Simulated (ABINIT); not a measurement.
## Beyond one shot: HgS (P3_221)

Wanted: G0W0 and self-consistent gaps of HgS (P3_221), with the cost of the cycles.

Program: ABINIT 10.8.3. Level of theory: PBE and many-body steps on it, plane waves. Results are calculated unless marked as measured.

**1. The structure**

The structure is trigonal, space group P3_221 (No. 154). The conventional cell has a = 4.431 Å, b = 4.431 Å, c = 9.746 Å, α = 90.00°, β = 90.00°, γ = 120.00°. Hg has 2 S at 2.39 Å nearest. Nearest to S lie 2 Hg at 2.39 Å. Farther neighbours and most contacts between anions are not listed.

As a file:

```cif
data_structure
_symmetry_space_group_name_H-M 'P 1'
_symmetry_Int_Tables_number 1
_cell_length_a 4.4307
_cell_length_b 4.4307
_cell_length_c 9.7456
_cell_angle_alpha 90.000
_cell_angle_beta 90.000
_cell_angle_gamma 120.000
_cell_volume 165.69
loop_
_atom_site_label
_atom_site_type_symbol
_atom_site_fract_x
_atom_site_fract_y
_atom_site_fract_z
_atom_site_occupancy
Hg1 Hg 0.24155 0.00000 0.66667 1
Hg2 Hg 0.75845 0.75845 0.00000 1
Hg3 Hg 0.00000 0.24155 0.33333 1
S4 S 0.54349 0.00000 0.16667 1
S5 S 0.45651 0.45651 0.50000 1
S6 S 0.00000 0.54349 0.83333 1
```

The cell and positions are those that the Materials Project relaxed with its own functionals (PBE, PBE+U or r2SCAN), kept fixed. Spin-orbit coupling is left out unless a step names it.

**2. Empty states on the mesh, 3×3×2 mesh, 171 bands**

This step: ABINIT 10.8.3; DFT, PBE, plane waves, norm-conserving pseudopotentials.

The sums over transitions need many empty states on a uniform mesh; this step solves for them.

Contents of run.abi:

```
acell 3*1.0 Angstrom
rprim 
  4.430708136521 0.000000000020 0.000000000000
  -2.215354068278 3.837105802972 0.000000000000
  0.000000000000 0.000000000000 9.745591000000
ntypat 2
znucl 80 16
natom 6
typat 1 1 1 2 2 2
xred 
  0.241550000000 0.000000000000 0.666666666667
  0.758450000000 0.758450000000 -0.000000000000
  0.000000000000 0.241550000000 0.333333333333
  0.543488000000 0.000000000000 0.166666666667
  0.456512000000 0.456512000000 0.500000000000
  0.000000000000 0.543488000000 0.833333333333
pp_dirpath "pseudos"
pseudos "Hg.upf, S.upf"
ecut 29
ngkpt 3 3 2
nshiftk 1
shiftk 0 0 0
kptopt 1
chksymbreak 0
iscf -2
irdden 1
istwfk *1
nband 171
nbdbuf 14
tolwfr 1e-09
nstep 60
prtvol 0
indata_prefix "in"
outdata_prefix "out"
tmpdata_prefix "tmp"
```

The run is started by

```console
$ OMP_NUM_THREADS=1 mpirun -n 4 abinit run.abi > log
```

Numbers of over 12 decimals in the logs are rounded to 6 here.

The log of the run:

```text
.Version 10.8.3 of ABINIT. v10.8.2 released Aug 2026.

 Symmetries : space group P3_2 2 1 (#154); Bravais hP (primitive hexag.)
[... echo of the input left out ...]
== DATASET  1 ==================================================================
-   mpi_nproc: 4, omp_nthreads: 1 (-1 if OMP is not activated)

--- !DatasetInfo
iteration_state: {dtset: 1, }
dimensions: {natom: 6, nkpt: 6, mband: 171, nsppol: 1, nspinor: 1, nspden: 1, mpw: 8400, }
cutoff_energies: {ecut:  29.0, pawecutdg:  -1.0, }
[...]
1.58929    1.59538    1.61991    1.61991    1.64021    1.64386    1.64386    1.65363
   1.66307    1.66307    1.67162    1.68746    1.68746    1.69712    1.71163    1.71166
   1.72433    1.72442    1.76125
 prteigrs : prtvol=0 or 1, do not print more k-points.

== END DATASET(S) ==============================================================
================================================================================

 -outvars: echo values of variables after computation  --------
            nband         171
             nkpt           6
          spgroup         154
 [... the other variables as echoed above ...]

 Calculation completed.
```

Wall time 2.3 min (4 MPI ranks of Arm Neoverse V1, shared host); peak memory 0.48 GiB.

Numbers from this step:

```
gap                                                           : 1.682 eV
k of the valence top                                          : 0, 0, 0.5
k of the conduction bottom                                    : 0, 0, 0
least direct gap                                              : 1.694 eV
k points computed                                             : 6
lowest point of the top converged band, above the valence top : 40.48 eV
```

On this mesh the gap is 1.682 eV.

The density comes from a self-consistent run that is not shown.

**3. Screening, 3×3×2 mesh, 157 bands, screening to 103.4 eV**

The RPA dielectric matrix is built and inverted for each q.

This step: RPA screening on PBE, plane waves, norm-conserving pseudopotentials.

run.abi, as its differences from that of step 2:

```diff
@@ -24,10 +24,11 @@
 chksymbreak 0
-iscf -2
-irdden 1
 istwfk *1
-nband 171
-nbdbuf 14
-tolwfr 1e-09
-nstep 60
-prtvol 0
+occopt 1
+irdwfk 1
+optdriver 3
+nband 157
+ecuteps 3.8
+inclvkb 2
+awtr 1
+symchi 1
 indata_prefix "in"
```

The log of the run:

```text
.Version 10.8.3 of ABINIT. v10.8.2 released Aug 2026.

 Symmetries : space group P3_2 2 1 (#154); Bravais hP (primitive hexag.)
[... echo of the input left out ...]
== DATASET  1 ==================================================================
-   mpi_nproc: 4, omp_nthreads: 1 (-1 if OMP is not activated)

--- !DatasetInfo
iteration_state: {dtset: 1, }
dimensions: {natom: 6, nkpt: 6, mband: 157, nsppol: 1, nspinor: 1, nspden: 1, mpw: 8400, }
cutoff_energies: {ecut:  29.0, pawecutdg:  -1.0, }
electrons: {nelect:   7.80000000E+01, charge:   0.00000000E+00, occopt:   1.00000000E+00, tsmear:   1.00000000E-02, }

 SCREENING: Calculation of the susceptibility and dielectric matrices

 Based on a program developped by R.W. Godby, V. Olevano, G. Onida, and L. Reining.
 Incorporated in ABINIT by V. Olevano, G.-M. Rignanese, and M. Torrent.
.Using double precision arithmetic ; gwpc =  8

[... cell and pseudopotentials left out ...]
--------------------------------------------------------------------------------

 ==== K-mesh for the wavefunctions ====
 Number of points in the irreducible wedge :     6
[... list of points left out ...]
 Together with  6 symmetry operations and time-reversal symmetry
 yields    18 points in the full Brillouin Zone.

 ==== Q-mesh for the screening function ====
 Number of points in the irreducible wedge :     6
[... list of points left out ...]
 Together with  6 symmetry operations and time-reversal symmetry
 yields    18 points in the full Brillouin Zone.

 setmesh: FFT mesh size selected  =    27x   27x   72
          total number of points  =        52488

 vcoul_init : cutoff-mode = AUXILIARY_FUNCTION
 q-points for optical limit:   1
     1)      0.000010    0.000020    0.000030

- screening: taking advantage of time-reversal symmetry
- Maximum band index for partially occupied states nbvw = 39
- Remaining bands to be divided among processors   nbcw = 118
- Number of bands treated by each node ~29

 Number of electrons calculated from density =   78.0000; Expected =   78.0000
 average of density, n =  0.069761
 r_s =    1.5070
 omega_plasma =   25.4778 [eV]

 calculating chi0 at frequencies [eV] :
  1    0.000000E+00    0.000000E+00
  2    0.000000E+00    2.547781E+01

--------------------------------------------------------------------------------
  q-point number  1        q = ( 0.000000, 0.000000, 0.000000) [r.l.u.]
--------------------------------------------------------------------------------
[... chi0 elements left out ...]
 For q-point:  0.000010 0.000020 0.000030
  dielectric constant =   6.3326
  dielectric constant without local fields =   7.7797

  Average fulfillment of the sum rule on Im[epsilon] for q-point    1 :     56.93  [%]
[... wings left out ...]
  q-point number  2        q = ( 0.333333, 0.000000, 0.000000) [r.l.u.]
--------------------------------------------------------------------------------
[... chi0 elements left out ...]
  Average fulfillment of the sum rule on Im[epsilon] for q-point    2 :     58.89  [%]

 [... 4 further q-points ...]
```

Elapsed: 2.5 min, on 4 MPI ranks; peak memory 2.2 GiB.

This step gave:

```yaml
eps_infinity_with_local_fields_on_this_mesh_along_the_program_s_q_direction: 6.333
the_same_without_local_fields: 7.780
plasma_frequency: 25.48 eV
plane_waves_in_the_screening_matrix: 401
```

Local fields lower ε∞ by 19 %. On a Γ-centred mesh this coarse the value itself is usually too large, while a short band sum pulls it down.

**4. G0W0**

The self-energy is evaluated for the states that the input lists, and the levels follow from it, in one-shot runs by the linearised quasiparticle equation.

This step: G0W0 on PBE, plane waves, norm-conserving pseudopotentials.

run.abi, as its differences from that of step 3:

```diff
@@ -27,8 +27,17 @@
 irdwfk 1
-optdriver 3
+optdriver 4
 nband 157
+gwcalctyp 0
+ecutsigx 29
+symsigma 1
+nkptgw 2
+kptgw 
+  0.0000000000 0.0000000000 0.5000000000
+  0.0000000000 0.0000000000 0.0000000000
+bdgw 
+  38 41
+  38 42
 ecuteps 3.8
-inclvkb 2
-awtr 1
-symchi 1
+irdscr 1
+ppmodel 1
 indata_prefix "in"
```

The log of the run:

```text
.Version 10.8.3 of ABINIT. v10.8.2 released Aug 2026.

 Symmetries : space group P3_2 2 1 (#154); Bravais hP (primitive hexag.)
[... echo of the input left out ...]
== DATASET  1 ==================================================================
-   mpi_nproc: 4, omp_nthreads: 1 (-1 if OMP is not activated)

--- !DatasetInfo
iteration_state: {dtset: 1, }
dimensions: {natom: 6, nkpt: 6, mband: 157, nsppol: 1, nspinor: 1, nspden: 1, mpw: 8400, }
cutoff_energies: {ecut:  29.0, pawecutdg:  -1.0, }
electrons: {nelect:   7.80000000E+01, charge:   0.00000000E+00, occopt:   1.00000000E+00, tsmear:   1.00000000E-02, }

 SIGMA: Calculation of the GW corrections

 Based on a program developped by R.W. Godby, V. Olevano, G. Onida, and L. Reining.
 Incorporated in ABINIT by V. Olevano, G.-M. Rignanese, and M. Torrent.
.Using double precision arithmetic ; gwpc =  8

[... cell and pseudopotentials left out ...]
--------------------------------------------------------------------------------

 ==== K-mesh for the wavefunctions ====
 Number of points in the irreducible wedge :     6
[... list of points left out ...]
 Together with  6 symmetry operations and time-reversal symmetry
 yields    18 points in the full Brillouin Zone.

 ==== Q-mesh for screening function ====
 Number of points in the irreducible wedge :     6
[... list of points left out ...]
 Together with  6 symmetry operations and time-reversal symmetry
 yields    18 points in the full Brillouin Zone.

 vcoul_init : cutoff-mode = AUXILIARY_FUNCTION
 q-points for optical limit:   1
     1)      0.000010    0.000020    0.000030
 setmesh: FFT mesh size selected  =    36x   36x   90
          total number of points  =       116640

 Number of electrons calculated from density =   78.0000; Expected =   78.0000
 average of density, n =  0.069761
 r_s =    1.5070
 omega_plasma =   25.4778 [eV]

 === KS Band Gaps ===
  >>>> For spin  1
   Minimum direct gap =   1.6939 [eV], located at k-point      :   0.0000  0.0000  0.0000
   Fundamental gap    =   1.6820 [eV], Top of valence bands at :   0.0000  0.0000  0.5000
                                       Bottom of conduction at :   0.0000  0.0000  0.0000
 SIGMA fundamental parameters:
 PLASMON POLE MODEL  1
 number of plane-waves for SigmaX                 8355
 number of plane-waves for SigmaC and W            401
 number of plane-waves for wavefunctions          8355
 number of bands                                   157
 number of independent spin polarizations            1
 number of spinorial components                      1
 number of k-points in IBZ                           6
 number of q-points in IBZ                           6
 number of symmetry operations                       6
 number of k-points in BZ                           18
 number of q-points in BZ                           18
 number of frequencies for dSigma/dE                 9
 frequency step for dSigma/dE [eV]                0.25
 number of omega for Sigma on real axis              0
 max omega for Sigma on real axis  [eV]           0.00
 zcut for avoiding poles [eV]                     0.10

 EPSILON^-1 parameters (SCR file):
 dimension of the eps^-1 matrix on file            401
 dimension of the eps^-1 matrix used               401
 number of plane-waves for wavefunctions          8355
 number of bands                                   157
 number of q-points in IBZ                           6
 number of frequencies                               2
 number of real frequencies                          1
 number of imag frequencies                          1

 matrix elements of self-energy operator (all in [eV])

 Perturbative Calculation

--- !SelfEnergy_ee
iteration_state: {dtset: 1, }
kpoint     : [   0.000,    0.000,    0.500, ]
spin       : 1
KS_gap     :    2.460
QP_gap     :    3.570
Delta_QP_KS:    1.111
data: !SigmaeeData |
     Band     E0 <VxcDFT>   SigX SigC(E0)      Z dSigC/dE  Sig(E)    E-E0       E
       38   3.629 -14.222 -17.148   2.630   0.781  -0.280 -14.453  -0.231   3.398
       39   3.629 -14.222 -17.148   2.630   0.781  -0.280 -14.453  -0.231   3.398
       40   6.089 -13.891 -10.136  -2.660   0.803  -0.245 -13.011   0.879   6.969
       41   6.089 -13.891 -10.136  -2.660   0.803  -0.245 -13.011   0.879   6.969

--- !SelfEnergy_ee
iteration_state: {dtset: 1, }
kpoint     : [   0.000,    0.000,    0.000, ]
spin       : 1
KS_gap     :    1.694
QP_gap     :    2.742
Delta_QP_KS:    1.048
data: !SigmaeeData |
     Band     E0 <VxcDFT>   SigX SigC(E0)      Z dSigC/dE  Sig(E)    E-E0       E
       38   3.618 -14.136 -17.051   2.624   0.781  -0.280 -14.364  -0.228   3.390
       39   3.618 -14.136 -17.051   2.624   0.781  -0.280 -14.364  -0.228   3.390
       40   5.311 -14.417 -11.225  -2.171   0.804  -0.244 -13.597   0.820   6.132
       41   7.068 -11.664  -7.638  -3.113   0.814  -0.229 -10.921   0.743   7.810
       42   7.068 -11.664  -7.638  -3.113   0.814  -0.229 -10.921   0.743   7.810

== END DATASET(S) ==============================================================
================================================================================

 -outvars: echo values of variables after computation  --------
           etotal      0.0000000000E+00
            nband         157
             nkpt           6
          spgroup         154
 [... the other variables as echoed above ...]

 Calculation completed.
```

It took 22 s on 4 MPI ranks; peak memory 1.5 GiB.

Numbers from this step:

* G0W0 gap on the points computed: 2.734 eV
* starting gap on the mesh: 1.682 eV
* k of the valence top: 0, 0, 0.5
* k of the conduction bottom: 0, 0, 0
* Z at the valence top: 0.781
* Z at the conduction bottom: 0.804
* least direct G0W0 gap on the computed points: 2.742 eV

The gap on the mesh goes from 1.68 eV to 2.73 eV, a correction of +1.05 eV.

**5. evGW0, cycle 1**

This step: evGW0 on PBE, plane waves, norm-conserving pseudopotentials.

run.abi, as its differences from that of step 4:

```diff
@@ -29,12 +29,20 @@
 nband 157
-gwcalctyp 0
+gwcalctyp 10
 ecutsigx 29
 symsigma 1
-nkptgw 2
+nkptgw 6
 kptgw 
+  0.0000000000 0.0000000000 0.0000000000
+  0.3333333333 0.0000000000 0.0000000000
+  0.3333333333 0.3333333333 0.0000000000
   0.0000000000 0.0000000000 0.5000000000
-  0.0000000000 0.0000000000 0.0000000000
+  0.3333333333 0.0000000000 0.5000000000
+  0.3333333333 0.3333333333 0.5000000000
 bdgw 
-  38 41
-  38 42
+  16 51
+  16 51
+  16 51
+  16 51
+  16 51
+  16 51
 ecuteps 3.8
```

The log of the run:

```text
.Version 10.8.3 of ABINIT. v10.8.2 released Aug 2026.

 Symmetries : space group P3_2 2 1 (#154); Bravais hP (primitive hexag.)
[... echo of the input left out ...]
== DATASET  1 ==================================================================
-   mpi_nproc: 4, omp_nthreads: 1 (-1 if OMP is not activated)

--- !DatasetInfo
iteration_state: {dtset: 1, }
dimensions: {natom: 6, nkpt: 6, mband: 157, nsppol: 1, nspinor: 1, nspden: 1, mpw: 8400, }
cutoff_energies: {ecut:  29.0, pawecutdg:  -1.0, }
electrons: {nelect:   7.80000000E+01, charge:   0.00000000E+00, occopt:   1.00000000E+00, tsmear:   1.00000000E-02, }

 SIGMA: Calculation of the GW corrections

 Based on a program developped by R.W. Godby, V. Olevano, G. Onida, and L. Reining.
 Incorporated in ABINIT by V. Olevano, G.-M. Rignanese, and M. Torrent.
.Using double precision arithmetic ; gwpc =  8

[... cell and pseudopotentials left out ...]
--------------------------------------------------------------------------------

 ==== K-mesh for the wavefunctions ====
 Number of points in the irreducible wedge :     6
[... list of points left out ...]
 Together with  6 symmetry operations and time-reversal symmetry
 yields    18 points in the full Brillouin Zone.

 ==== Q-mesh for screening function ====
 Number of points in the irreducible wedge :     6
[... list of points left out ...]
 Together with  6 symmetry operations and time-reversal symmetry
 yields    18 points in the full Brillouin Zone.

 vcoul_init : cutoff-mode = AUXILIARY_FUNCTION
 q-points for optical limit:   1
     1)      0.000010    0.000020    0.000030
 setmesh: FFT mesh size selected  =    36x   36x   90
          total number of points  =       116640

 Number of electrons calculated from density =   78.0000; Expected =   78.0000
[...]
KS_gap     :    2.799
QP_gap     :    3.951
Delta_QP_KS:    1.152
data: !SigmaeeData |
     Band     E_DFT   <VxcDFT>   E(N-1)  <Hhartree>   SigX  SigC[E(N-1)]    Z     dSigC/dE  Sig[E(N)]  DeltaE  E(N)_pert E(N)_diago
[...]
--- !SelfEnergy_ee
iteration_state: {dtset: 1, }
kpoint     : [   0.333,    0.333,    0.500, ]
spin       : 1
KS_gap     :    3.560
QP_gap     :    4.727
Delta_QP_KS:    1.167
data: !SigmaeeData |
     Band     E_DFT   <VxcDFT>   E(N-1)  <Hhartree>   SigX  SigC[E(N-1)]    Z     dSigC/dE  Sig[E(N)]  DeltaE  E(N)_pert E(N)_diago
[...]
50    13.165    -9.328    13.165    22.493    -4.393    -4.149     0.810    -0.235    -8.692     0.636    13.801    13.950
       51    13.165    -9.328    13.165    22.493    -4.393    -4.149     0.810    -0.235    -8.692     0.636    13.801    13.950

 New Fermi energy :        1.775972E-01 Ha ,    4.832666E+00 eV

 === QP Band Gaps ===
  >>>> For spin  1
   Minimum direct gap =   3.0059 [eV], located at k-point      :   0.0000  0.0000  0.0000
   Fundamental gap    =   2.9984 [eV], Top of valence bands at :   0.0000  0.0000  0.5000
                                       Bottom of conduction at :   0.0000  0.0000  0.0000

 writing QP data on file : out_QPS

 Convergence of QP corrections
 >>>>> For spin  1 <<<<<
.  kptgw no:  1; Maximum DeltaE = (  -0.632   0.000) for band index: 28
.  kptgw no:  2; Maximum DeltaE = (  -0.616   0.000) for band index: 27
.  kptgw no:  3; Maximum DeltaE = (  -0.625   0.001) for band index: 26
.  kptgw no:  4; Maximum DeltaE = (  -0.625   0.000) for band index: 28
.  kptgw no:  5; Maximum DeltaE = (  -0.640   0.000) for band index: 25
.  kptgw no:  6; Maximum DeltaE = (  -0.583   0.000) for band index: 27

== END DATASET(S) ==============================================================
================================================================================

 -outvars: echo values of variables after computation  --------
           etotal      0.0000000000E+00
            nband         157
             nkpt           6
          spgroup         154
 [... the other variables as echoed above ...]

 Calculation completed.
```

It took 10 min on 4 MPI ranks; peak memory 3.4 GiB.

Numbers from this step:

```yaml
quasiparticle_gap_on_the_mesh: 2.999 eV
gap_of_the_density_functional_on_the_mesh: 1.682 eV
k_of_the_valence_top: 0, 0, 0.5
k_of_the_conduction_bottom: 0, 0, 0
z_at_the_valence_top: 0.781
z_at_the_conduction_bottom: 0.804
least_direct_quasiparticle_gap_on_the_computed_points: 3.006 eV
```

Against G0W0 in ABINIT (3×3×2 mesh, 157 bands, screening to 103.4 eV, Godby-Needs plasmon pole), the gap moves by +0.265 eV. This first cycle still uses the starting levels; it takes the full correction, at all points of the mesh, and its linearised value is 2.734 eV.

**6. evGW0, cycle 2**

The corrected levels of the last cycle go back in.

run.abi, as its differences from that of step 5:

```diff
@@ -50,2 +50,3 @@
 ppmodel 1
+irdqps 1
 indata_prefix "in"
```

The log of the run:

```text
.Version 10.8.3 of ABINIT. v10.8.2 released Aug 2026.

 Symmetries : space group P3_2 2 1 (#154); Bravais hP (primitive hexag.)
[... echo of the input left out ...]
== DATASET  1 ==================================================================
-   mpi_nproc: 4, omp_nthreads: 1 (-1 if OMP is not activated)

--- !DatasetInfo
iteration_state: {dtset: 1, }
dimensions: {natom: 6, nkpt: 6, mband: 157, nsppol: 1, nspinor: 1, nspden: 1, mpw: 8400, }
cutoff_energies: {ecut:  29.0, pawecutdg:  -1.0, }
[...]
.  kptgw no:  4; Maximum DeltaE = (   0.020   0.001) for band index: 28
.  kptgw no:  5; Maximum DeltaE = (  -0.071  -0.000) for band index: 11
.  kptgw no:  6; Maximum DeltaE = (   0.017  -0.000) for band index: 27

== END DATASET(S) ==============================================================
================================================================================

 -outvars: echo values of variables after computation  --------
           etotal      0.0000000000E+00
            nband         157
             nkpt           6
          spgroup         154
 [... the other variables as echoed above ...]

 Calculation completed.
```

Wall time 10 min (4 MPI ranks); peak memory 3.4 GiB.

This step gave:

| Property | Result |
| --- | --- |
| quasiparticle gap on the mesh | 2.839 eV |
| gap of the density functional on the mesh | 1.682 eV |
| k of the valence top | 0, 0, 0.5 |
| k of the conduction bottom | 0, 0, 0 |
| least direct quasiparticle gap on the computed points | 2.847 eV |

Against the cycle before, the gap moves by −0.160 eV.

(Continued in part 2 of 3.)

[Paths, hosts, dates, memory and timing lines, banners, echoed tables and standing remarks are left out of the program output.]

[Logs are printed without paths, hosts, clocks, repeated set-up lines and the standing remarks that a program may print on its own settings, such as how far it seeks lower states.]

[Runs of the session that timed out or met a known fault of the program may be left out.]

[Hosts, paths, dates, database ids (printed as entryN), source tags and the programs' standing remarks are cut or masked in the printed files.]

[G0W0 gaps are taken among the corrected bands and points alone; a level outside them can change the order at an edge.]

[Where the unnamed code stands beside ABINIT at settings called matched, ABINIT's density can come from a denser mesh and the files from another edition; pairs whose starting gaps differed by over 0.03 eV were left out, so agreement reads better than it is.]
